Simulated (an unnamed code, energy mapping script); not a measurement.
# VCl2O monolayer: J from the energies of magnetic orders (strain along x +3 %), part 2 of 3

Wanted: the magnetic order of VCl2O monolayer, its couplings and an estimate of its ordering temperature, by PBE+U (4.16 eV).

PBE with U = 4.16 eV on V d, ortho-atomic projectors; plane waves, U on orthogonalised atomic orbitals unless named otherwise, collinear spin, no spin–orbit coupling.

So far. Step 4 (Order 2: compensated +−, cell A of 8 atoms): The run ends antiferromagnetic, 7.03 meV a magnetic atom above the parallel order of its cell. Step 5 (Parallel start in cell B (8 atoms)): The run ends ferromagnetic. For each magnetic atom its energy differs from the parallel run of the first cell by -0.08 meV, an error that one common reference would have brought in.

**6. Compensated +− start in cell B (8 atoms)**

This order reverses 0 of the 2 neighbours at 3.50 Å, 2 of the 2 neighbours at 3.85 Å and 4 of the 4 neighbours at 5.21 Å, counted for an average magnetic atom.

The input, input.yaml:

```yaml
crystal:
  lattice:
    - [7.7035142, 0.0, 0.0]
    - [0.0, 3.50306, 0.0]
    - [0.0, 0.0, 18.309677]
  atoms:
    - { symbol: V, position: [0.0310015, 0.0, 0.5], spin: 2.0 }
    - { symbol: V, position: [0.5310015, 0.0, 0.5], spin: -2.0 }
    - { symbol: Cl, position: [0.0022735, 0.5, 0.409619] }
    - { symbol: Cl, position: [0.5022735, 0.5, 0.409619] }
    - { symbol: Cl, position: [0.0022735, 0.5, 0.590381] }
    - { symbol: Cl, position: [0.5022735, 0.5, 0.590381] }
    - { symbol: O, position: [0.256794, 0.0, 0.5] }
    - { symbol: O, position: [0.756794, 0.0, 0.5] }
magnetization:
  spin_polarized: true
kpoints:
  mp_grid: { grid: [4, 7, 1] }
hamiltonian:
  xc: pbe
  hubbard:
    sites:
      - { species: V, l: d, u_eff: 4.16 }
      - { site: 0, l: d, u_eff: 4.16, starting_ns: [{ spin: up, occupation_matrix: v1_major }, { spin: down, occupation_matrix: v1_minor }] }
      - { site: 1, l: d, u_eff: 4.16, starting_ns: [{ spin: up, occupation_matrix: v1_minor }, { spin: down, occupation_matrix: v1_major }] }
    projectors: ortho-atomic
    occupation_matrices:
      v1_major:
        matrix:
          - [0.843, 0.0, 0.0, 0.268, 0.0]
          - [0.0, 0.331, 0.0, 0.0, 0.0]
          - [0.0, 0.0, 0.299, 0.0, 0.0]
          - [0.268, 0.0, 0.0, 0.517, 0.0]
          - [0.0, 0.0, 0.0, 0.0, 0.348]
      v1_minor:
        matrix:
          - [0.102, 0.0, 0.0, -0.103, 0.0]
          - [0.0, 0.168, 0.0, 0.0, 0.0]
          - [0.0, 0.0, 0.243, 0.0, 0.0]
          - [-0.103, 0.0, 0.0, 0.238, 0.0]
          - [0.0, 0.0, 0.0, 0.0, 0.171]
scf:
  occupations: { method: fermi_dirac, width: 0.03 }
output:
  eigenvalues: true
```

Started as:

```console
$ dft run input.yaml --threads 4 --pin off --max-ram 8192MiB --backend cpu --events-out ev --progress --plain --runs-dir out
```

Numbers of over 12 decimals in the logs are rounded to 6 here.

What it wrote:

```text
[...]
Crystal: 8 atoms, lattice volume = 494.103 Å³
Basis set: ecut = 420 eV, 9663 PW (Γ)
Bands: 43, of which v1, the nominal top of the filled ones, is band 33 counted from 1 (32 counted from 0)
Symmetry: 4 space group operations
[...]
k-points: 12 of 28 (time reversal used)
[...]
Starting moments: Σ|m| = 4 μB on 2 of 8 sites
[...]
k-point 1 ↑: bands = [... 29 lower, -4.7883, -4.7420, -4.5604, -4.4903, -2.1067, -1.9141, -0.9638, -0.8772, ... 6 higher]
  k-point 2 ↑: bands = [... 29 lower, -4.8272, -4.7253, -4.6662, -4.6158, -2.0220, -2.0114, -0.9922, -0.9242, ... 6 higher]
  k-point 11 ↓: bands = [... 29 lower, -4.8702, -4.8578, -4.4049, -4.2908, -1.8319, -1.8000, -0.7346, -0.6566, ... 6 higher]
Occupation matrices written to <dir>
[key lines of the parts left out:]
SCF converged after 17 iterations
Magnetization: 0.0000 μB (33.0000 up, 33.0000 down)
Free energy (F): -11278.508641 eV
Fermi energy:    -3.220726 eV
```

It took 9.4 s on 4 threads of Arm Neoverse V2, shared host; peak memory 1.1 GiB.

The run ends antiferromagnetic, 9.20 meV a magnetic atom above the parallel order of its cell.

**7. Order 5: parallel, cell C of 8 atoms**

A new cell needs its own zero of energy.

This run holds the same structure in another cell (a 7.704 → 5.206 Å, b 3.503 → 7.006 Å, γ 90.0 → 47.7°).

The input, input.yaml:

```yaml
crystal:
  lattice:
    - [3.8517571, 3.50306, 0.0]
    - [0.0, 7.00612, 0.0]
    - [0.0, 0.0, 18.309677]
  atoms:
    - { symbol: V, position: [0.062003, 0.9689985, 0.5], spin: 2.0 }
    - { symbol: V, position: [0.062003, 0.4689985, 0.5], spin: 2.0 }
    - { symbol: Cl, position: [0.004547, 0.2477265, 0.409619] }
    - { symbol: Cl, position: [0.004547, 0.7477265, 0.409619] }
    - { symbol: Cl, position: [0.004547, 0.2477265, 0.590381] }
    - { symbol: Cl, position: [0.004547, 0.7477265, 0.590381] }
    - { symbol: O, position: [0.513588, 0.743206, 0.5] }
    - { symbol: O, position: [0.513588, 0.243206, 0.5] }
magnetization:
  spin_polarized: true
kpoints:
  mp_grid: { grid: [7, 7, 1] }
hamiltonian:
  xc: pbe
  hubbard:
    sites:
      - { species: V, l: d, u_eff: 4.16 }
      - { site: 0, l: d, u_eff: 4.16, starting_ns: [{ spin: up, occupation_matrix: v1_major }, { spin: down, occupation_matrix: v1_minor }] }
      - { site: 1, l: d, u_eff: 4.16, starting_ns: [{ spin: up, occupation_matrix: v1_major }, { spin: down, occupation_matrix: v1_minor }] }
    projectors: ortho-atomic
    occupation_matrices:
      v1_major:
        matrix:
          - [0.843, 0.0, 0.0, 0.268, 0.0]
          - [0.0, 0.331, 0.0, 0.0, 0.0]
          - [0.0, 0.0, 0.299, 0.0, 0.0]
          - [0.268, 0.0, 0.0, 0.517, 0.0]
          - [0.0, 0.0, 0.0, 0.0, 0.348]
      v1_minor:
        matrix:
          - [0.102, 0.0, 0.0, -0.103, 0.0]
          - [0.0, 0.168, 0.0, 0.0, 0.0]
          - [0.0, 0.0, 0.243, 0.0, 0.0]
          - [-0.103, 0.0, 0.0, 0.238, 0.0]
          - [0.0, 0.0, 0.0, 0.0, 0.171]
scf:
  occupations: { method: fermi_dirac, width: 0.03 }
output:
  eigenvalues: true
```

What it wrote:

```text
[...]
Crystal: 8 atoms, lattice volume = 494.103 Å³
Basis set: ecut = 420 eV, 9695 PW (Γ)
Bands: 43, of which v1, the nominal top of the filled ones, is band 33 counted from 1 (32 counted from 0)
Symmetry: 8 space group operations
[...]
k-points: 16 of 49 (time reversal used)
[...]
Starting moments: Σ|m| = 4 μB on 2 of 8 sites
[...]
k-point 1 ↑: bands = [... 29 lower, -5.1502, -4.7973, -4.5983, -4.5412, -4.3526, -2.5053, -2.2319, -1.3580, ... 6 higher]
  k-point 2 ↑: bands = [... 29 lower, -5.0257, -4.8737, -4.5544, -4.4170, -4.3842, -2.2786, -2.1481, -1.5102, ... 6 higher]
  k-point 15 ↓: bands = [... 29 lower, -4.9284, -4.5552, -4.4981, -1.2386, -0.9460, -0.5103, -0.3402, -0.2109, ... 6 higher]
Occupation matrices written to <dir>
[key lines of the parts left out:]
SCF converged after 17 iterations
Magnetization: 2.0000 μB (34.0000 up, 32.0000 down)
Free energy (F): -11278.527719 eV
Fermi energy:    -3.419770 eV
```

Run time: 23 s. Hardware: 4 threads; peak memory 1.2 GiB.

The run ends ferromagnetic. For each magnetic atom its energy differs from the parallel run of the first cell by -0.41 meV, an error that one common reference would have brought in.

**8. Run 6 (compensated +−; cell C, 8 atoms)**

This order reverses 2 of the 2 neighbours at 3.50 Å, 2 of the 2 neighbours at 3.85 Å and 0 of the 4 neighbours at 5.21 Å, counted for an average magnetic atom.

Changes to input.yaml since step 7:

```diff
@@ -7,3 +7,3 @@
     - { symbol: V, position: [0.062003, 0.9689985, 0.5], spin: 2.0 }
-    - { symbol: V, position: [0.062003, 0.4689985, 0.5], spin: 2.0 }
+    - { symbol: V, position: [0.062003, 0.4689985, 0.5], spin: -2.0 }
     - { symbol: Cl, position: [0.004547, 0.2477265, 0.409619] }
@@ -24,3 +24,3 @@
       - { site: 0, l: d, u_eff: 4.16, starting_ns: [{ spin: up, occupation_matrix: v1_major }, { spin: down, occupation_matrix: v1_minor }] }
-      - { site: 1, l: d, u_eff: 4.16, starting_ns: [{ spin: up, occupation_matrix: v1_major }, { spin: down, occupation_matrix: v1_minor }] }
+      - { site: 1, l: d, u_eff: 4.16, starting_ns: [{ spin: up, occupation_matrix: v1_minor }, { spin: down, occupation_matrix: v1_major }] }
     projectors: ortho-atomic
```

What it wrote:

```text
[...]
Crystal: 8 atoms, lattice volume = 494.103 Å³
Basis set: ecut = 420 eV, 9695 PW (Γ)
Bands: 43, of which v1, the nominal top of the filled ones, is band 33 counted from 1 (32 counted from 0)
Symmetry: 4 space group operations
[...]
k-points: 16 of 49 (time reversal used)
[...]
Starting moments: Σ|m| = 4 μB on 2 of 8 sites
[...]
k-point 1 ↑: bands = [... 29 lower, -4.8148, -4.6796, -4.6015, -4.4116, -2.1080, -1.8631, -0.8483, -0.8031, ... 6 higher]
  k-point 2 ↑: bands = [... 29 lower, -4.9072, -4.6475, -4.4738, -4.4650, -1.9813, -1.8409, -0.9310, -0.5950, ... 6 higher]
  k-point 15 ↓: bands = [... 29 lower, -4.9899, -4.8157, -4.5367, -4.4304, -2.1769, -1.8977, -1.1142, -0.8049, ... 6 higher]
Occupation matrices written to <dir>
[key lines of the parts left out:]
SCF converged after 17 iterations
Magnetization: 0.0000 μB (33.0000 up, 33.0000 down)
Free energy (F): -11278.504674 eV
Fermi energy:    -3.243314 eV
```

Elapsed: 13 s, on 4 threads; peak memory 1.2 GiB; 48 s of CPU time.

The run ends antiferromagnetic, 11.52 meV a magnetic atom above the parallel order of its cell.

**9. Run 7 (parallel; cell D, 12 atoms)**

The parallel order again, as the reference for this cell.

The input, input.yaml:

```yaml
crystal:
  lattice:
    - [3.8517571, 3.50306, 0.0]
    - [0.0, 10.50918, 0.0]
    - [0.0, 0.0, 18.309677]
  atoms:
    - { symbol: V, position: [0.062003, 0.979332333, 0.5], spin: 2.0 }
    - { symbol: V, position: [0.062003, 0.312665667, 0.5], spin: 2.0 }
    - { symbol: V, position: [0.062003, 0.645999, 0.5], spin: 2.0 }
    - { symbol: Cl, position: [0.004547, 0.165151, 0.409619] }
    - { symbol: Cl, position: [0.004547, 0.498484333, 0.409619] }
    - { symbol: Cl, position: [0.004547, 0.831817667, 0.409619] }
    - { symbol: Cl, position: [0.004547, 0.165151, 0.590381] }
    - { symbol: Cl, position: [0.004547, 0.498484333, 0.590381] }
    - { symbol: Cl, position: [0.004547, 0.831817667, 0.590381] }
    - { symbol: O, position: [0.513588, 0.828804, 0.5] }
    - { symbol: O, position: [0.513588, 0.162137333, 0.5] }
    - { symbol: O, position: [0.513588, 0.495470667, 0.5] }
magnetization:
  spin_polarized: true
kpoints:
  mp_grid: { grid: [7, 4, 1] }
hamiltonian:
  xc: pbe
  hubbard:
    sites:
      - { species: V, l: d, u_eff: 4.16 }
      - { site: 0, l: d, u_eff: 4.16, starting_ns: [{ spin: up, occupation_matrix: v1_major }, { spin: down, occupation_matrix: v1_minor }] }
      - { site: 1, l: d, u_eff: 4.16, starting_ns: [{ spin: up, occupation_matrix: v1_major }, { spin: down, occupation_matrix: v1_minor }] }
      - { site: 2, l: d, u_eff: 4.16, starting_ns: [{ spin: up, occupation_matrix: v1_major }, { spin: down, occupation_matrix: v1_minor }] }
    projectors: ortho-atomic
    occupation_matrices:
      v1_major:
        matrix:
          - [0.843, 0.0, 0.0, 0.268, 0.0]
          - [0.0, 0.331, 0.0, 0.0, 0.0]
          - [0.0, 0.0, 0.299, 0.0, 0.0]
          - [0.268, 0.0, 0.0, 0.517, 0.0]
          - [0.0, 0.0, 0.0, 0.0, 0.348]
      v1_minor:
        matrix:
          - [0.102, 0.0, 0.0, -0.103, 0.0]
          - [0.0, 0.168, 0.0, 0.0, 0.0]
          - [0.0, 0.0, 0.243, 0.0, 0.0]
          - [-0.103, 0.0, 0.0, 0.238, 0.0]
          - [0.0, 0.0, 0.0, 0.0, 0.171]
scf:
  occupations: { method: fermi_dirac, width: 0.03 }
output:
  eigenvalues: true
```

What it wrote:

```text
[...]
Crystal: 12 atoms, lattice volume = 741.154 Å³
Basis set: ecut = 420 eV, 14515 PW (Γ)
Bands: 65, of which v1, the nominal top of the filled ones, is band 50 counted from 1 (49 counted from 0)
Symmetry: 6 space group operations
[...]
k-points: 15 of 28 (time reversal used)
[...]
Starting moments: Σ|m| = 6 μB on 3 of 12 sites
[...]
k-point 1 ↑: bands = [... 46 lower, -4.5550, -4.5495, -4.5096, -4.4565, -4.3615, -2.4737, -2.2251, -1.8692, ... 11 higher]
  k-point 2 ↑: bands = [... 46 lower, -4.5480, -4.5480, -4.3550, -4.3550, -4.3260, -2.1899, -2.1899, -2.0919, ... 11 higher]
  k-point 14 ↓: bands = [... 46 lower, -4.5440, -4.5070, -0.9396, -0.8118, -0.8037, -0.7734, -0.3523, -0.3150, ... 11 higher]
Occupation matrices written to <dir>
[key lines of the parts left out:]
SCF converged after 18 iterations
Magnetization: 3.0000 μB (51.0000 up, 48.0000 down)
Free energy (F): -16917.791619 eV
Fermi energy:    -3.417298 eV
```

The job ended after 52 s (4 threads; peak memory 2.2 GiB).

The run ends ferromagnetic. For each magnetic atom its energy differs from the parallel run of the first cell by -0.43 meV, an error that one common reference would have brought in.

**10. Order 8: uncompensated ++−, cell D of 12 atoms**

This order reverses 1.33 of the 2 neighbours at 3.50 Å, 1.33 of the 2 neighbours at 3.85 Å and 1.33 of the 4 neighbours at 5.21 Å, counted for an average magnetic atom.

Changes to input.yaml since step 9:

```diff
@@ -8,3 +8,3 @@
     - { symbol: V, position: [0.062003, 0.312665667, 0.5], spin: 2.0 }
-    - { symbol: V, position: [0.062003, 0.645999, 0.5], spin: 2.0 }
+    - { symbol: V, position: [0.062003, 0.645999, 0.5], spin: -2.0 }
     - { symbol: Cl, position: [0.004547, 0.165151, 0.409619] }
@@ -29,3 +29,3 @@
       - { site: 1, l: d, u_eff: 4.16, starting_ns: [{ spin: up, occupation_matrix: v1_major }, { spin: down, occupation_matrix: v1_minor }] }
-      - { site: 2, l: d, u_eff: 4.16, starting_ns: [{ spin: up, occupation_matrix: v1_major }, { spin: down, occupation_matrix: v1_minor }] }
+      - { site: 2, l: d, u_eff: 4.16, starting_ns: [{ spin: up, occupation_matrix: v1_minor }, { spin: down, occupation_matrix: v1_major }] }
     projectors: ortho-atomic
```

What it wrote:

```text
[...]
Crystal: 12 atoms, lattice volume = 741.154 Å³
Basis set: ecut = 420 eV, 14515 PW (Γ)
Bands: 65, of which v1, the nominal top of the filled ones, is band 50 counted from 1 (49 counted from 0)
Symmetry: 2 space group operations
[...]
k-points: 15 of 28 (time reversal used)
[...]
Starting moments: Σ|m| = 6 μB on 3 of 12 sites
[...]
k-point 1 ↑: bands = [... 46 lower, -4.6146, -4.5469, -4.4815, -4.3972, -2.2827, -2.0649, -1.6456, -1.5450, ... 11 higher]
  k-point 2 ↑: bands = [... 46 lower, -4.5653, -4.4474, -4.3679, -4.3624, -2.1919, -2.0767, -1.7342, -1.6266, ... 11 higher]
  k-point 14 ↓: bands = [... 46 lower, -4.5171, -4.4773, -4.4442, -1.9242, -1.8994, -0.9611, -0.8713, -0.8516, ... 11 higher]
Occupation matrices written to <dir>
[key lines of the parts left out:]
SCF converged after 24 iterations
Magnetization: 1.0000 μB (50.0000 up, 49.0000 down)
Free energy (F): -16917.766945 eV
Fermi energy:    -3.321258 eV
```

Elapsed: 69 s, on 4 threads; peak memory 2.2 GiB.

The run ends ferrimagnetic, 8.22 meV a magnetic atom above the parallel order of its cell.

(Continued in part 3 of 3.)

[Logs and program files are shortened in this print: banners, set-up blocks, solver, clock and traceback lines can be left out without a mark of their own.]

[Logs are printed without paths, hosts, clocks, repeated set-up lines and the standing remarks that a program may print on its own settings, such as how far it seeks lower states.]

[Hosts, paths, dates, database ids (printed as entryN), source tags and the programs' standing remarks are cut or masked in the printed files.]

[Where a cell is said to come from a database of computed structures, the database is the Materials Project.]
